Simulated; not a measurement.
# NaTbSe2: unfolded bands

How much of the parent's band structure survives the superstructure in NaTbSe2? Spin–orbit coupling is left out of the bands unless a step names it.

Main program and level: unnamed code; DFT, LDA+U, plane-wave PAW, default files, scalar-relativistic, in the first sound run; inputs show where later runs differ.

In doubt: a part-filled 4f shell, where there is one, can sit in one of many states, so energies may not be the lowest and differences between runs may mislead; derivatives with an open 4f shell can jump between states, which bears on forces and vibrations.

**1. Set-up**

It takes space group R-3m (No. 166, trigonal). Conventional cell: a = 4.135 Å, b = 4.135 Å, c = 20.779 Å, α = 90.00°, β = 90.00°, γ = 120.00°. Tb has 6 Se at 2.88 Å nearest. Nearest to Se lie 3 Tb at 2.88 Å and 3 Na at 3.02 Å. Nearest to Na lie 6 Se at 3.02 Å. Farther neighbours and most contacts between anions are not listed.

**2. Effective bands**

The supercell folds the bands of 2 small cells together. Projecting each state on the small cell's wave vectors undoes that and gives the initial-state part of what angle-resolved photoemission maps, without matrix elements.

input.yaml

```yaml
crystal:
  lattice:
    - [2.06754917, 1.1937000699, 6.92624424]
    - [-2.06754917, 1.1937000699, 6.92624424]
    - [0.0, -2.3874001397, 6.92624424]
  atoms:
    - { symbol: Tb, position: [0.5, 0.5, 0.5], spin: 6.0 }
    - { symbol: Se, position: [0.24420214, 0.24420214, 0.24420214] }
    - { symbol: Se, position: [0.75579786, 0.75579786, 0.75579786] }
    - { symbol: Na, position: [0.0, 0.0, 0.0] }
magnetization:
  spin_polarized: true
kpoints:
  mp_grid: { grid: [8, 8, 8] }
  band_path:
    path:
      - [[0.0, 0.0, 0.0], [0.5, 0.5, 0.5], [0.813532, 0.186468, 0.5]]
      - [[0.5, -0.186468, 0.186468], [0.5, 0.0, 0.0], [0.0, 0.0, 0.0], [0.343234, -0.343234, 0.0]]
      - [[0.656766, 0.0, 0.343234], [0.5, 0.0, 0.5], [0.0, 0.0, 0.0]]
    npoints: 7
scf:
  occupations: { method: fermi_dirac, width: 0.02 }
  n_extra_bands: 10
hamiltonian:
  xc: lda
  pseudopotentials: { kind: paw }
  hubbard: [{ species: Tb, l: f, u_eff: 6 }]
output:
  forces: true
  stress: true
  dos:
    projected: true
    de: 0.05
    e_range: [-30, 12]
    nscf_kmesh: { grid: [10, 10, 10] }
  fatbands: true
  eigenstates:
    kpoints:
      - [0.0, 0.0, 0.0]
      - [-0.04305892, -0.04235975, -0.08402033]
      - [-0.08611783, -0.0847195, -0.16804067]
      - [-0.12917675, -0.12707925, -0.252061]
      - [-0.17223567, -0.169439, -0.33608133]
      - [-0.21529458, -0.21179875, -0.42010167]
      # [... 46 more points ...]
      - [0.39569267, 0.32217167, -0.09584433]
      - [0.43949283, 0.40692733, -0.05204417]
    e_range: [-9.0, 7.0]
    unfold: { supercell_matrix: [[-1, 2, 0], [0, 2, -1], [-1, 2, -1]] }
```

Started as:

```console
$ dft run input.yaml --threads 4 --pin off --max-ram 10240MiB --backend cpu --events-out ev --progress --plain --runs-dir out
```

Numbers of over 12 decimals in the logs are rounded to 6 here.

Log:

```text
basis.fft_grid_basis auto: the FFT boxes are laid along the combinations [[1, 0, -1], [0, 1, -1], [0, 0, 1]] of the cell's own vectors, 4.135, 4.135 and 7.326 Å long. The dense box has 30×30×50 points. Along the cell's own vectors, as sized, it would have 50×50×50, 2.78 times as many. Of the 12 symmetry operations that the crystal satisfies within crystal.symmetry.tolerance (time reversal apart; of a slab, those that [...]
Tb: projections on atomic orbitals take those of the free atom [Kr 4d10] 4f9 5s2 5p6 5d0 6s2, of charge +0.00 (hamiltonian.pseudopotentials.projection_atoms); the dataset's partial waves leave at most 4.5e-4 of an orbital's norm unspanned inside its sphere
Se: projections on atomic orbitals take those of the free atom [Ar] 3d10 4s2 4p4, of charge +0.00 (hamiltonian.pseudopotentials.projection_atoms); the dataset's partial waves leave at most 2.3e-6 of an orbital's norm unspanned inside its sphere
Na: projections on atomic orbitals take those of the free atom [He] 2s2 2p6 3s1, of charge +0.00 (hamiltonian.pseudopotentials.projection_atoms); the dataset's partial waves leave at most 1.8e-8 of an orbital's norm unspanned inside its sphere
scf.n_extra_bands = 10 over 30 filled bands (N_el = 60.0): the run solves 40 bands
Engine: dft, x86_64-unknown-linux-gnu
Pseudopotentials: kind: paw
Pseudopotential: Tb, paw, valence charge 19, recommended cutoff 420 eV (normal), Tb.paw
Pseudopotential: Se, paw, valence charge 16, recommended cutoff 420 eV (normal), Se.paw
Pseudopotential: Na, paw, valence charge 9, recommended cutoff 420 eV (normal), Na.paw
Functional definition: SPW92
  exchange = slater_x
  correlation = pw_c
Crystal: 4 atoms, lattice volume = 102.565 Å³
Basis set: ecut = 420 eV, 1985 PW (Γ), FFT grids on a1−a3, a2−a3, a3
Bands: 41, of which v1, the nominal top of the filled ones, is band 30 counted from 1 (29 counted from 0)
Symmetry: 12 space group operations
Space group: R-3m (ITA 166), of the structure as read, at distance tolerance 4.7e-5 Å
Magnetic group: BNS 166.97 (UNI 1327), of the structure as read, at distance tolerance 4.7e-5 Å
k-points: 65 of 512
Non-local potential: Tb, projectors of the file, l = 0: 3, l = 1: 2, l = 2: 2, l = 3: 3
Non-local potential: Se, projectors of the file, l = 0: 2, l = 1: 2, l = 2: 3, l = 3: 1
Non-local potential: Na, projectors of the file, l = 0: 3, l = 1: 2, l = 2: 1
PAW form: soft (Blöchl's): semilocal exchange-correlation on the pseudo side does not see the compensation charge
PAW frozen core: Tb, regenerated for the run's functional, and the local potential with it (the file was generated under x = pbe(κ = 0.804, μ = 0.219515), c = pbe(β = 0.066725))
PAW frozen core: Se, regenerated for the run's functional, and the local potential with it (the file was generated under x = pbe(κ = 0.804, μ = 0.219515), c = pbe(β = 0.066725))
PAW frozen core: Na, regenerated for the run's functional, and the local potential with it (the file was generated under x = pbe(κ = 0.804, μ = 0.219515), c = pbe(β = 0.066725))
PAW one-centre angular grid: Tb, 590 points (default); XC on 64 Gauss nodes
PAW one-centre angular grid: Se, 590 points (default); XC on 64 Gauss nodes
PAW one-centre angular grid: Na, 110 points (default); XC on 64 Gauss nodes
Initial density: superposition of atomic densities (chi_scale 0.1, normalization cell, long waves kept (reshape's long-wave potential 0.11 eV rms))
Initial wavefunctions: pseudopotential atomic-orbital guess
Functional: x = slater, c = lda
SCF iter   1: F=—  HF=-21972.793444 eV  |F-HF|=—  |Δ(HF+E_count)|=         —  Δρ=4.14e-2 (↑2.46e-2 ↓4.14e-2)  dr2=2.32e0  dr2_m=5.87e-1  M=6.000 μB ∫|m|=6.054 μB  β_m=0.30  ethr=3.10e-3  ⟨swp⟩=5.6  Hψ=19290  notcnv=0  defer=10
preconditioner: auto → Resta (q_TF=auto, 2.495 Å⁻¹)  ε∞=4.7  [insulator: Δε(μ)=1.463 eV  Ē_g=9.330 eV  σ=0.020 eV  W_gap=1.00  n_scr=28 (ndim 8)  ℏωp=18.0 eV  f_vac=0.002  D(μ)=0.00/eV (n_scr^D=0)  ε∞_Penn≈4.7]
spin=Collinear: Resta preconditioning applied to the charge; magnetization (m = ρ↑ − ρ↓) channel mixes plain (no charge-response kernel on spin).
SCF iter   2: F=—  HF=-21972.775280 eV  |F-HF|=—  |Δ(HF+E_count)|=   1.82e-2  Δρ=3.02e-2 (↑1.86e-2 ↓3.02e-2)  dr2=1.13e0  dr2_m=3.62e-1  M=6.000 μB ∫|m|=6.106 μB  β_m=0.65  ethr=3.10e-3  ⟨swp⟩=2.5  Hψ=7691  notcnv=0
SCF iter   3: F=—  HF=-21972.936642 eV  |F-HF|=—  |Δ(HF+E_count)|=   1.61e-1  Δρ=4.64e-3 (↑4.64e-3 ↓2.70e-3)  dr2=5.21e-2  dr2_m=1.34e-3  M=6.000 μB ∫|m|=6.199 μB  β_m=0.59  ethr=1.88e-3  ⟨swp⟩=3.6  Hψ=10208  notcnv=0  defer=1
SCF iter   4: F=—  HF=-21972.920414 eV  |F-HF|=—  |Δ(HF+E_count)|=   1.62e-2  Δρ=1.84e-3 (↑1.40e-3 ↓1.84e-3)  dr2=1.39e-2  dr2_m=3.28e-4  M=6.000 μB ∫|m|=6.183 μB  β_m=0.68  ethr=8.68e-5  ⟨swp⟩=3.4  Hψ=11528  notcnv=0
SCF iter   5: F=—  HF=-21972.920260 eV  |F-HF|=—  |Δ(HF+E_count)|=   1.54e-4  Δρ=7.64e-4 (↑7.58e-4 ↓7.64e-4)  dr2=3.38e-3  dr2_m=3.92e-5  M=6.000 μB ∫|m|=6.175 μB  β_m=0.84  ethr=2.31e-5  ⟨swp⟩=3.1  Hψ=9087  notcnv=0
SCF iter   6: F=—  HF=-21972.920693 eV  |F-HF|=—  |Δ(HF+E_count)|=   4.33e-4  Δρ=3.07e-4 (↑2.67e-4 ↓3.07e-4)  dr2=6.44e-4  dr2_m=1.45e-5  M=6.000 μB ∫|m|=6.167 μB  β_m=0.79  ethr=5.64e-6  ⟨swp⟩=3.0  Hψ=10456  notcnv=0
SCF iter   7: F=—  HF=-21972.920496 eV  |F-HF|=—  |Δ(HF+E_count)|=   1.97e-4  Δρ=8.65e-5 (↑7.52e-5 ↓8.65e-5)  dr2=3.42e-5  dr2_m=3.66e-7  M=6.000 μB ∫|m|=6.165 μB  β_m=0.77  ethr=1.07e-6  ⟨swp⟩=2.0  Hψ=9657  notcnv=0
Bands: 40, of which v1, the nominal top of the filled ones, is band 30 counted from 1 (29 counted from 0)
Initial density: handed on by an earlier stage of this run
SCF iter   1: F=—  HF=-21972.953818 eV  |F-HF|=—  |Δ(HF+E_count)|=         —  Δρ=1.31e-2 (↑1.62e-4 ↓1.31e-2)  dr2=2.77e-2  dr2_m=4.05e-2  M=6.000 μB ∫|m|=6.156 μB  ethr=1.67e-6  ⟨swp⟩=8.8  Hψ=30482  notcnv=0  defer=325
preconditioner: auto → Resta (q_TF=auto, 2.495 Å⁻¹)  ε∞=4.5  [insulator: Δε(μ)=1.305 eV  Ē_g=9.569 eV  σ=0.020 eV  W_gap=1.00  n_scr=28 (ndim 8)  ℏωp=18.0 eV  f_vac=0.054  D(μ)=0.00/eV (n_scr^D=0)  ε∞_Penn≈4.5]
spin=Collinear: Resta preconditioning applied to the charge; magnetization (m = ρ↑ − ρ↓) channel mixes plain (no charge-response kernel on spin).
SCF iter   2: F=—  HF=-21972.959297 eV  |F-HF|=—  |Δ(HF+E_count)|=   5.48e-3  Δρ=7.05e-4 (↑7.05e-4 ↓5.81e-4)  dr2=3.94e-3  dr2_m=2.22e-5  M=6.000 μB ∫|m|=6.158 μB  β_m=0.30  ethr=1.67e-6  ⟨swp⟩=4.9  Hψ=14273  notcnv=0
SCF iter   3: F=—  HF=-21972.958472 eV  |F-HF|=—  |Δ(HF+E_count)|=   8.25e-4  Δρ=3.71e-4 (↑3.71e-4 ↓2.56e-4)  dr2=9.20e-4  dr2_m=1.07e-5  M=6.000 μB ∫|m|=6.157 μB  β_m=0.39  ethr=1.67e-6  ⟨swp⟩=2.2  Hψ=9054  notcnv=0  defer=83
SCF iter   4: F=—  HF=-21972.958267 eV  |F-HF|=—  |Δ(HF+E_count)|=   2.05e-4  Δρ=1.57e-4 (↑1.57e-4 ↓7.51e-5)  dr2=6.20e-5  dr2_m=2.70e-6  M=6.000 μB ∫|m|=6.157 μB  β_m=0.48  ethr=1.53e-6  ⟨swp⟩=2.0  Hψ=6112  notcnv=0  defer=83
SCF iter   5: F=—  HF=-21972.958251 eV  |F-HF|=—  |Δ(HF+E_count)|=   1.64e-5  Δρ=4.69e-5 (↑4.69e-5 ↓3.07e-5)  dr2=2.89e-6  dr2_m=2.87e-7  M=6.000 μB ∫|m|=6.158 μB  β_m=0.74  ethr=1.03e-7  ⟨swp⟩=2.0  Hψ=6552  notcnv=0  defer=83
SCF iter   6: F=—  HF=-21972.958251 eV  |F-HF|=—  |Δ(HF+E_count)|=   3.93e-7  Δρ=6.95e-6 (↑6.95e-6 ↓5.16e-6)  dr2=1.30e-7  dr2_m=8.17e-9  M=6.000 μB ∫|m|=6.158 μB  β_m=0.78  ethr=4.81e-9  ⟨swp⟩=2.0  Hψ=7254  notcnv=0  defer=83
iter 7 met the thresholds in force, and the SCF goes on: an eigenvalue changes by 0.57 meV, over its tolerance of 0.50 meV (output.eigenvalues, Limitations)
SCF iter   7: F=-21972.958251 eV  HF=-21972.958251 eV  |F-HF|=8.84e-9  |Δ(HF+E_count)|=   3.10e-8  Δρ=2.80e-6 (↑2.03e-6 ↓2.80e-6)  dr2=2.03e-8  dr2_m=1.33e-9  M=6.000 μB ∫|m|=6.158 μB  β_m=0.85  ethr=1.67e-10  ⟨swp⟩=7.6  Hψ=22558  notcnv=0
iter 8 met the thresholds in force, and the SCF goes on: an eigenvalue changes by 0.08 meV, over its tolerance of 0.07 meV (output.eigenvalues, Limitations)
SCF iter   8: F=-21972.958251 eV  HF=-21972.958251 eV  |F-HF|=4.91e-10  |Δ(HF+E_count)|=   1.37e-8  Δρ=1.90e-6 (↑8.04e-7 ↓1.90e-6)  dr2=4.70e-9  dr2_m=8.68e-10  M=6.000 μB ∫|m|=6.158 μB  β_m=1.00  ethr=3.38e-11  ⟨swp⟩=2.5  Hψ=17584  notcnv=0
Mixer restart at iter 8: flushing history
SCF iter   9: F=-21972.958251 eV  HF=-21972.958251 eV  |F-HF|=7.13e-9  |Δ(HF+E_count)|=   1.46e-8  Δρ=1.52e-6 (↑9.78e-7 ↓1.52e-6)  dr2=6.61e-9  dr2_m=5.23e-10  M=6.000 μB ∫|m|=6.158 μB  ethr=7.83e-12  ⟨swp⟩=1.9  Hψ=18730  notcnv=0
SCF 1 converged in 9 iterations: F = -21972.958251 eV  dr2 = 6.61e-9
  greatest PAW one-centre occupation: 1.000 electrons in one spin orbital (limit 2), on the Se atom at site 2 (counted from 0), in its partial waves of l = 2
NSCF: frozen V_eff on 52 k-points
NSCF: frozen V_eff on 116 k-points
[...]
SCF converged after 16 iterations (7 of them in the search for the orbital order of the open f shells)
an eigenvalue changed by more than its tolerance at an iteration that met the thresholds in force, so the SCF went on 2 times, its first undamped step at iteration 8 of the SCF that gives the result: the last check found none over its tolerance
Magnetization: 6.0000 μB (33.0000 up, 27.0000 down)
Absolute magnetization: 6.1541 μB (∫|ρ↑−ρ↓|, with the PAW one-centre terms)
Spin contamination: 0.0097 ħ² per cell (⟨S²⟩ above its minimum at these occupations)
Per-site moments (μB) at R_I (Å): [(5.999149, 1.188064), (-0.028215, 1.188064), (-0.028215, 1.188064), (-0.00298846, 1.246385)]
Free energy (F): -21972.958251 eV
Harris-Foulkes:  -21972.958251 eV  (|F-HF|=7.13e-9)
Internal energy: -21972.958251 eV  (E = F + TS)
E sigma→0 (E₀):  -21972.958251 eV
Fermi energy:    8.104487 eV
--- Per-component energies (eV) ---
  E_band       = -1068.512506
  E_kinetic    = 716.726303
  E_local      = -9407.461982  (includes V_loc(G=0)·N_el)
  E_nonlocal   = -402.046927
  E_hartree    = 4197.730823
  E_xc         = -436.630026
  E_vxc        = -455.851800  (∫ρ·V_xc dr)
  E_hubbard    = 0.257897  (on-site DFT+U / exact-exchange correction)
  E_vhub       = -23.557282  (the Hubbard potential's part of the band-sum identity)
  E_paw        = -10399.336889  (= ΣΔE_a)
  E_vpaw       = 108.224149  (= ΣTr[D̂ρ^β])
  E_aug_tail   = -0.001216  (compensation charges beyond the density's cutoff)
  E_ewald      = -6248.199120
  E_core_change = 6.002886  (= ΣΔE_core)
  E_smearing   = -0.000000  (= −TS)
  E_closure    = 0.000000  (closes the sum)
  Σ components = -21972.958251   (vs F -21972.958251, Δ=0.00e0)
--- Forces (eV/Å), atoms counted from 1 ---
  atom   1  Tb     0.00000000     0.00000000    -0.00000000
  atom   2  Se     0.00000000    -0.00000000    -0.25781364
  atom   3  Se     0.00000000     0.00000000     0.25781364
  atom   4  Na     0.00000000     0.00000000     0.00000000
  max |Σ_I F_I| component: 5.55e-17 eV/Å
--- Stress (GPa, compression-positive) ---
       -3.185189       0.000000       0.000000
       -0.000000      -3.185189       0.000000
        0.000000       0.000000      -3.036000
  P = ⅓ Tr σ = -3.1355 GPa (-31.355 kbar)
--- Band table (eV; the first three rows and the last of 130) ---
  k-point 0 ↑: bands = [... 26 lower, 0.4479, 3.7116, 5.5651, 5.5651, 7.2010, 7.3621, 7.3621, 9.9813, ... 6 higher]
  k-point 1 ↑: bands = [... 26 lower, 0.4499, 3.8970, 5.3451, 5.6096, 6.5364, 7.1262, 7.2064, 9.8810, ... 6 higher]
  k-point 2 ↑: bands = [... 26 lower, 0.4557, 4.3268, 5.0728, 5.3147, 5.6688, 6.7664, 6.8500, 9.5980, ... 6 higher]
  k-point 64 ↓: bands = [... 26 lower, 7.0736, 9.8678, 9.9681, 9.9681, 10.1207, 10.1207, 10.1562, 10.4288, ... 6 higher]
Occupation matrices written to <dir>
```

Wall time 31 s (4 threads of Intel Xeon Platinum 8488C (Sapphire Rapids), shared host); peak memory 1.1 GiB; 1.9 min of CPU time.

Numbers from this step:

```
free energy                                    : -21972.9583 eV
Fermi energy                                   : 8.104 eV
magnetization                                  : 6 μB
absolute magnetization                         : 6.154 μB
site moments                                   : 5.999, -0.02821, -0.02821, -0.002988 μB
symmetry operations                            : 12
pressure                                       : -3.135 GPa
gap on the k-mesh                              : 1.481 eV
zero of energy                                 : valence-band maximum
share of occupied states in no projected shell : 0.0033 of the occupied states in the window
gap on the path                                : 1.481 eV
least direct gap on the path                   : 2.410 eV
valence top on path                            : 0 eV
```

A(k,E), total, spin up over k along the path and E. Zero: valence-band maximum.

Ten even steps from '_' (0.03 eV⁻¹) to '@' (3.22 eV⁻¹), each cell a mean:
```
::::..__..::--==..::..______::::::::----..::==--::......----
__....::----==--..::--::....::..__..--..::====----::::::--==
..--====::______......--==--::--..::::----..____..::::..____
%%**::____________________::==**%%##==..__________..::..____
--::::..________::....__......::--::::..________..____....__
______..::::::::________________________..______________..::
____________..______________________________________________
..______________________________....________________________
@@**::______________________::**@@%%==..____________________
..==++**++==--::..........--++==::::--==--______________..--
____::..::==++++::......::--::______::....::::::::::::--++++
................==--==++==::::......::----==++====++**++--..
____..--::::----==++--....::..________::..____..::==++==----
______..::......__..------..__________..::____..::..______..
__________________________________________------..__________
____________________________________________________________
____________________________________________________________
____________________________________________________________
____________________________________________________________
__............................______........................
::::::::::::::::::::::::::::::::::::::::::::::::::::::::::::
@@@@@@@@@@@@@@@@@@@@@@@@@@@@@@@@@@@@@@@@@@@@@@@@@@@@@@@@@@@@
```
Columns: k along the path (Å⁻¹) from 0 to 4.78 (not evenly spaced); rows upwards: E (eV) from -7.96 to 4.90.

A(k,E), total, spin dn over k along the path and E. Zero: valence-band maximum.

Ten even steps from '_' (0.01 eV⁻¹) to '@' (5.03 eV⁻¹), each cell a mean:
```
__..__..::--::::....::..____..______......::--::........::::
__..::::......__......::--::::..__..::::::..__....::::..__..
==++--..________________..::--++====--::..________..::..____
@@##**====================++**##@@%%**++====================
----==++++====++++++==========------====================++==
________....::..____________________________..__________..::
____________________________________________________________
____________________________________________________________
++::..______________________..--++==::______________________
::======--::::........__..::----::------::________________..
____....::------........::::....____......::--::::....::----
__......______..--::::--::......____..::..::::::::====--::__
______::....::::----::....::__________..________..::::::::::
________....______..::::::______________::..__..::..________
..........................................----::............
____________________________________________________________
____________________________________________________________
____________________________________________________________
____________________________________________________________
____________________________________________________________
____________________________________________________________
____________________________________________________________
```
Columns: k along the path (Å⁻¹) from 0 to 4.78 (not evenly spaced); rows upwards: E (eV) from -7.96 to 4.90.

(Part 1 of 3 ends here.)

[Logs are printed without paths, hosts, clocks, repeated set-up lines and the standing remarks that a program may print on its own settings, such as how far it seeks lower states.]

[Hosts, paths, dates, database ids (printed as entryN), source tags and the programs' standing remarks are cut or masked in the printed files.]

[Maps of the electrostatic potential energy from the program leave out the sawtooth potential of an applied field or a dipole correction, so their vacuum need not be flat; work functions include it.]
